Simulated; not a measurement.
**From r2SCAN to G0W0: Germanium (Fd-3m, 2 atoms a cell)**

How far does one-shot GW move the r2SCAN gap of Germanium (Fd-3m, 2 atoms a cell)?

Method: r2SCAN, then G0W0 on it, plane waves, PAW.

**The experiments to reproduce.**

- Gap 0.666 eV: indirect gap (L6c-Gamma8v), PL peak corrected for 27 meV phonon; photoluminescence; 293 K; bulk crystal (Ge reference substrate) (“Electronic and optical properties of SixGe1-x-ySny alloys lattice-matched to Ge”, 2021, arxiv:2109.02782).

- Gap 0.79 ± 0.02 eV: direct gap from Tauc plot; diffuse reflectance, Kubelka-Munk Tauc analysis; powder (commercial 99.999% powder) (“Properties of the exotic metastable ST12 germanium allotrope”, 2017, pmc:5216117).

- Gap 0.66 ± 0.02 eV: indirect fundamental gap from Tauc plot; diffuse reflectance, Kubelka-Munk Tauc analysis; powder (commercial 99.999% powder) (“Properties of the exotic metastable ST12 germanium allotrope”, 2017, pmc:5216117).

- Gap 0.744 eV: fundamental band gap, quoted from earlier experiments; bulk crystal (quoted in “Resonant Inelastic X-Ray Scattering at the K Edge of Ge”, 2003, arxiv:cond-mat/0311008).

- Gap 0.807 eV: direct gap E0 (Gamma7c-Gamma8v); photoreflectance; 300 K; bulk crystal (Ge reference) (“Electronic and optical properties of SixGe1-x-ySny alloys lattice-matched to Ge”, 2021, arxiv:2109.02782).

This is a selection; 1 further report is not listed.

### Step 1. Set-up

Symmetry: Fd-3m, No. 227, cubic system. Conventional cell: a = 5.658 Å, b = 5.658 Å, c = 5.658 Å, α = 90.00°, β = 90.00°, γ = 90.00°. Nearest to Ge lie 4 Ge at 2.45 Å.

The cell and positions come from the Crystallography Open Database and are kept as given unless a step says otherwise.

The logs state that the PAW files were generated under PBE.

### Step 2. Bands along the symmetry lines

Levels along a band path and on the mesh show where this functional puts the band edges.

This step: DFT, r2SCAN, plane waves, PAW; PAW set soft_1.

input.yaml

```yaml
crystal:
  lattice:
    - [0.0, 2.82891, 2.82891]
    - [2.82891, 0.0, 2.82891]
    - [2.82891, 2.82891, 0.0]
  atoms:
    - { symbol: Ge, position: [0.0, 0.0, 0.0] }
    - { symbol: Ge, position: [0.25, 0.25, 0.25] }
kpoints:
  mp_grid: { grid: [8, 8, 8] }
  band_path:
    path:
      - [[0.0, 0.0, 0.0], [0.5, 0.0, 0.5], [0.625, 0.25, 0.625]]
      - [[0.375, 0.375, 0.75], [0.0, 0.0, 0.0], [0.5, 0.5, 0.5], [0.5, 0.25, 0.75], [0.5, 0.0, 0.5]]
    npoints: 10
hamiltonian:
  xc: r2scan
  pseudopotentials: { kind: paw, paw: { folder: soft_1 } }
scf:
  occupations: { method: fermi_dirac, width: 0.02 }
  n_extra_bands: 4
output:
  eigenvalues: true
  write_density: true
  write_potential: true
  elf: true
  volumetric_format: npy
```

On the command line:

```console
dft run input.yaml --threads 3 --pin off --max-ram 92160MiB --backend cuda --events-out ev --progress --plain --runs-dir out --devices 1 --max-vram 13GiB
```

Numbers of over 12 decimals in the logs are rounded to 6 here.

What it wrote:

```text
scf.n_extra_bands = 4 over 14 filled bands (N_el = 28.0): the run solves 18 bands
GPUs: using 1 of 1 available (devices: 1).
Engine: dft, x86_64-unknown-linux-gnu
Pseudopotentials: kind: paw
Pseudopotential: Ge, paw, valence charge 14, recommended cutoff 500 eV (meta_gga), soft_1/Ge.paw
Functional definition: r2SCAN
  parameter k0 = 0.174
  parameter k1 = 0.065
  parameter a1 = 4.9479
  exchange = r2scan_x(k0 = k0, k1 = k1, a1 = a1)
  correlation = r2scan_c
device memory: the entry about to start is reckoned to put 1.1 GiB on a device that reports 39.0 GiB free (of which the cap on the GPU budget leaves the run 13.0 GiB)
GPU FFT provider: cuFFT
GPU libraries: cuBLAS 13.8.2, cuFFT 12.4.0, cuSOLVER 12.3.4
Crystal: 2 atoms, lattice volume = 45.278 Å³
Basis set: ecut = 500 eV, 1139 PW (Γ), exchange–correlation on 120×120×120 points (64 copies of the dense FFT grid, shifted against one another)
Bands: 18, of which v1, the nominal top of the filled ones, is band 14 counted from 1 (13 counted from 0)
Symmetry: 48 space group operations
Space group: Fd-3m (ITA 227), of the structure as read, at distance tolerance 3.6e-5 Å
k-points: 29 of 512
Non-local potential: Ge, projectors of the file, l = 0: 2, l = 1: 2, l = 2: 3, l = 3: 1
PAW form: soft (Blöchl's): semilocal exchange-correlation on the pseudo side does not see the compensation charge
PAW frozen core: Ge, regenerated for the run's functional (the file was generated under x = pbe(κ = 0.804, μ = 0.219515), c = pbe(β = 0.066725))
PAW one-centre angular grid: Ge, 590 points (default); XC on 160 Gauss nodes
Initial density: superposition of atomic densities (chi_scale 0.1, normalization cell)
Initial wavefunctions: pseudopotential atomic-orbital guess
GPU buffer pool allocated for 27000 grid points (all kernels)
GPU transforms: local potential and band sums: pruned to the plane-wave sphere, on 30×30×30
Functional: x = r2scan, c = r2scan; τ floored in thin density (d = 2e-4 eV/Å³)
iter 1 solved again at ethr=1.72e-3 eV; its pass at ethr=3.10e-3 eV (dr2=4.82e-1 eV) is discarded
SCF iter   1: F=—  HF=-8605.749668 eV  |F-HF|=—  |Δ(HF+E_count)|=         —  Δρ=3.78e-2  dr2=4.86e-1  dr2_τ=4.69e-3  ethr=1.72e-3  ⟨swp⟩=1.0  Hψ=3192  notcnv=0
preconditioner: auto → none  [insulator: Δε(μ)=0.166 eV  Ē_g=24.349 eV  σ=0.020 eV  W_gap=0.96  n_scr=14 (ndim 8)  ℏωp=29.2 eV  f_vac=0.000  D(μ)=0.01/eV (n_scr^D=0)  ε∞_Penn≈2.4]
SCF iter   2: F=—  HF=-8605.791576 eV  |F-HF|=—  |Δ(HF+E_count)|=   4.19e-2  Δρ=1.92e-2  dr2=1.04e-1  dr2_τ=6.88e-4  ethr=1.72e-3  ⟨swp⟩=2.0  Hψ=637  notcnv=0
SCF iter   3: F=—  HF=-8605.823161 eV  |F-HF|=—  |Δ(HF+E_count)|=   3.16e-2  Δρ=2.98e-3  dr2=1.60e-3  dr2_τ=3.37e-5  ethr=3.71e-4  ⟨swp⟩=3.1  Hψ=1047  notcnv=0
SCF iter   4: F=—  HF=-8605.821547 eV  |F-HF|=—  |Δ(HF+E_count)|=   1.61e-3  Δρ=6.49e-4  dr2=7.49e-5  dr2_τ=1.00e-6  ethr=5.71e-6  ⟨swp⟩=2.0  Hψ=1044  notcnv=0
SCF iter   5: F=—  HF=-8605.821606 eV  |F-HF|=—  |Δ(HF+E_count)|=   5.90e-5  Δρ=1.26e-4  dr2=2.76e-6  dr2_τ=4.26e-8  ethr=2.68e-7  ⟨swp⟩=2.0  Hψ=928  notcnv=0
SCF iter   6: F=-8605.821607 eV  HF=-8605.821607 eV  |F-HF|=3.44e-9  |Δ(HF+E_count)|=   1.09e-6  Δρ=3.98e-6  dr2=2.21e-9  dr2_τ=9.76e-11  ethr=3.57e-10  ⟨swp⟩=2.0  Hψ=2068  notcnv=0
SCF 1 converged in 6 iterations: F = -8605.821607 eV  dr2 = 2.21e-9
  greatest PAW one-centre occupation: 0.998 electrons in one spin orbital (limit 2), on the Ge atom at site 0 (counted from 0), in its partial waves of l = 2
device memory: the entry about to start is reckoned to put 1.3 GiB on a device that reports 38.7 GiB free (of which the cap on the GPU budget leaves the run 13.0 GiB)
NSCF: frozen V_eff on 62 k-points, pencils in batches of 32, up to order 80
SCF converged after 6 iterations
Free energy (F): -8605.821607 eV
Harris-Foulkes:  -8605.821607 eV  (|F-HF|=3.44e-9)
Internal energy: -8605.821607 eV  (E = F + TS)
E sigma→0 (E₀):  -8605.821607 eV
Entropy (-TS):   -0.000000 eV (-0.000 meV/atom)
Fermi energy:    8.571072 eV
--- Per-component energies (eV) ---
  E_band       = -318.870290
  E_kinetic    = 185.092087
  E_local      = -4502.588390  (includes V_loc(G=0)·N_el)
  E_nonlocal   = 436.855148
  E_hartree    = 2148.765083
  E_xc         = -131.825426
  E_vxc        = -136.767450  (∫ρ·V_xc dr)
  E_paw        = -4052.813873  (= ΣΔE_a)
  E_vpaw       = -606.148306  (= ΣTr[D̂ρ^β])
  E_aug_tail   = -0.000008  (compensation charges beyond the density's cutoff)
  E_vtau       = 7.154851  (kinetic-family band-sum trace: ∫τ·v_τ [+ j·A + Jᵃ·Aᵃ] dr)
  E_ewald      = -2687.134708
  E_core_change = -2.171521  (= ΣΔE_core)
  E_smearing   = -0.000000  (= −TS)
  E_closure    = 0.000000  (closes the sum)
  Σ components = -8605.821607   (vs F -8605.821607, Δ=0.00e0)
--- Band table (eV; the first three rows and the last of 29) ---
  k-point 0: bands = [... 10 lower, -4.9483, 8.3470, 8.3470, 8.3470, 8.7893, 11.0744, 11.0744, 11.0744]
  k-point 1: bands = [... 10 lower, -4.7486, 6.0149, 7.9956, 7.9956, 9.6801, 11.5460, 11.5460, 12.1434]
  k-point 2: bands = [... 10 lower, -4.1691, 3.5193, 7.4185, 7.4185, 9.3059, 12.2179, 12.2179, 14.4580]
  k-point 28: bands = [... 10 lower, -0.7589, -0.7589, 4.2952, 4.2952, 13.0505, 13.0505, 13.4125, 13.4125]
```

Wall time 13 s (1 × NVIDIA H100 80GB HBM3 (shared by 6 runs) with 3 threads of AMD EPYC 7R13 (Zen 3), shared host); peak memory 0.93 GiB; 4.7 s of CPU time.

In the SCF lines HF is the Harris–Foulkes energy and dr2 the Hartree energy of the density residual, in eV; the loop may stop once dr2 is under the threshold and the program's other checks hold. Hψ counts applications of the Hamiltonian.

This step gave:

| Property | Result |
| --- | --- |
| filled bands | 14 |
| gap | 0.4423 eV |
| valence top at | Γ |
| conduction bottom at | Γ |
| least direct gap | 0.4423 eV |

Over mesh and path the gap is 0.442 eV, direct, at k = Γ.

Electronic bands along the path, in eV, zero at the top of the highest nominally filled band:

```
    point  band 11  band 12  band 13  band 14  band 15  band 16  band 17  band 18
        Γ   -13.30     0.00     0.00     0.00     0.44     2.73     2.73     2.73
  halfway   -12.23    -4.80    -2.13    -2.13     1.23     3.07     6.20     6.20
        X    -9.21    -9.21    -3.22    -3.22     0.98     0.98    10.13    10.13
  halfway    -9.31    -9.05    -3.80    -3.10     1.09     2.09     9.18     9.32
        U    -9.70    -8.59    -4.49    -2.76     1.41     4.43     7.74     7.84
jump to K    -9.70    -8.59    -4.49    -2.76     1.41     4.43     7.74     7.84
  halfway   -12.13    -5.34    -3.02    -0.93     2.30     4.07     4.41     5.55
        Γ   -13.30     0.00     0.00     0.00     0.44     2.73     2.73     2.73
  halfway   -12.52    -4.83    -0.93    -0.93     0.96     3.87     3.87     6.11
        L   -11.10    -7.86    -1.48    -1.48     0.47     4.01     4.01     7.68
  halfway   -10.56    -7.91    -3.84    -2.41     2.69     3.70     6.18     7.44
        W    -9.11    -9.11    -4.05    -4.05     4.70     4.70     5.07     5.07
  halfway    -9.16    -9.16    -3.68    -3.68     2.20     2.20     8.12     8.12
        X    -9.21    -9.21    -3.22    -3.22     0.98     0.98    10.13    10.13
```

The electronic bands as a text plot (rows in eV, shown from -8.0 to 2.7 only):

```
    2.5 |+++    +              ++     ++              +      +
    2.1 |  ++    +     +    +++  +++                 +
    1.6 |    ++   ++      ++        +               +         +
    1.2 | +    ++   ++++++           +  +++++      +           ++
    0.7 |        ++++                        +++  +
    0.3 |+                            ++        ++
   -0.2 |**                       ********
   -0.6 | **                     *  *   * **
   -1.1 |   *                   *    *      ***
   -1.5 |    **              ***  **           *****
   -2.0 |  *   *            *       *    *          **
   -2.4 |       *          *     *                 *  *
   -2.9 |   *    ***    ***     *         *         *  *
   -3.3 |           ****          **                 *  *      **
   -3.8 |    **        *       *           *          *  *  ***
   -4.2 |               **   **  *                     *****
   -4.6 |      *          ***               *
   -5.1 |
   -5.5 |       *               *            *
   -6.0 |                      *
   -6.4 |                                     *
   -6.9 |        *           **
   -7.3 |                                      *
   -7.8 |         **        *                   *******
         Γ           X  U|K            Γ         L        W     X
```

Electrostatic potential energy in the ac plane of a cell with a along [110], b along [-110] and c along [001] of the cube at fractional y = 0.000, with atoms of Ge within 0.2 Å of it. With pseudopotentials it is smooth inside the atoms' cores, unlike the true potential.

Ten even steps from '_' (-14 eV) to '@' (12 eV), each cell a mean:
```
@@@@@@%%######%%@@@@@@@@@@@@%%######%%@@@@@@
@@@@%%**::....==%%@@@@@@@@%%**::....==%%@@@@
@@@@##--________**%%@@@@@@##--________**%%@@
@@%%##..__....__++%%%%@@%%##..__....__++%%%%
++**##::________++##**++**##::________++##**
__..++++::__..==**--____..++++::__..==**--__
..__::####**####++____..__::####**####++____
..__..##@@@@@@%%==__....__..##@@@@@@%%==__..
____--%%@@@@@@%%**..______--%%@@@@@@%%**..__
::==##@@@@@@@@@@%%++::::==##@@@@@@@@@@%%++::
##%%@@@@@@@@@@@@@@%%####%%@@@@@@@@@@@@@@%%##
@@@@@@@@@@@@@@@@@@@@@@@@@@@@@@@@@@@@@@@@@@@@
@@@@@@@@@@@@@@@@@@@@@@@@@@@@@@@@@@@@@@@@@@@@
@@@@@@@@@@@@@@@@@@@@@@@@@@@@@@@@@@@@@@@@@@@@
@@@@@@@@@@@@@@@@@@@@@@@@@@@@@@@@@@@@@@@@@@@@
```
Columns run along a (8.0 Å; values clipped at the 3rd and 97th percentile), rows up along c (5.7 Å), edges of the conventional cell, whose origin can differ from the input's. Atoms in or near the plane, at fractional coordinates: Ge at (0.00, 0.50), Ge at (0.50, 0.50), Ge at (0.25, 0.75), Ge at (0.75, 0.75).

ELF in the ac plane of a cell with a along [110], b along [-110] and c along [001] of the cube at fractional y = 0.000, with atoms of Ge within 0.2 Å of it. It is the smooth field of the valence electrons, not physical close to the nuclei.

Values, 8 rows by 16 columns, each cell a mean:
```
0.03 0.15 0.35 0.44 0.44 0.39 0.22 0.06 0.03 0.15 0.35 0.44 0.44 0.39 0.22 0.06
0.26 0.44 0.43 0.25 0.27 0.36 0.46 0.31 0.26 0.44 0.43 0.25 0.27 0.36 0.46 0.31
0.47 0.67 0.60 0.32 0.28 0.50 0.71 0.53 0.47 0.67 0.60 0.32 0.28 0.50 0.71 0.53
0.30 0.43 0.67 0.54 0.48 0.67 0.54 0.26 0.30 0.43 0.67 0.54 0.48 0.67 0.54 0.26
0.26 0.39 0.40 0.22 0.17 0.35 0.41 0.29 0.26 0.39 0.40 0.22 0.17 0.35 0.41 0.29
0.44 0.35 0.16 0.03 0.02 0.11 0.29 0.42 0.44 0.35 0.16 0.03 0.02 0.11 0.29 0.42
0.14 0.08 0.03 0.02 0.02 0.03 0.06 0.12 0.14 0.08 0.03 0.02 0.02 0.03 0.06 0.12
0.02 0.03 0.09 0.19 0.21 0.13 0.05 0.02 0.02 0.03 0.09 0.19 0.21 0.13 0.05 0.02
```
Columns run along a (8.0 Å), rows up along c (5.7 Å), edges of the conventional cell, whose origin can differ from the input's. Atoms in or near the plane, at fractional coordinates: Ge at (0.00, 0.50), Ge at (0.50, 0.50), Ge at (0.25, 0.75), Ge at (0.75, 0.75).

(Continued in part 2 of 3.)

[Paths, hosts, dates, memory and timing lines, banners, echoed tables and standing remarks are left out of the program output.]

[Logs are printed without paths, hosts, clocks, repeated set-up lines and the standing remarks that a program may print on its own settings, such as how far it seeks lower states.]

[Runs of the session that timed out or met a known fault of the program may be left out.]

[Cells called generated may have been cut or substituted from an entry of the Crystallography Open Database or the Materials Project.]

[Hosts, paths, dates, database ids (printed as entryN), source tags and the programs' standing remarks are cut or masked in the printed files.]

[Where an RPA ε∞ is given, it is that of the G0W0 mesh and is not shown converged in it. Names of k-points follow the symmetry that the program found, which can be lower than the space group named. Band edges on a path are those of the sampled points; other points can move an edge, and change direct to indirect where valleys lie close.]

[Hybrid gaps are those of their k-mesh and are not shown converged in it.]
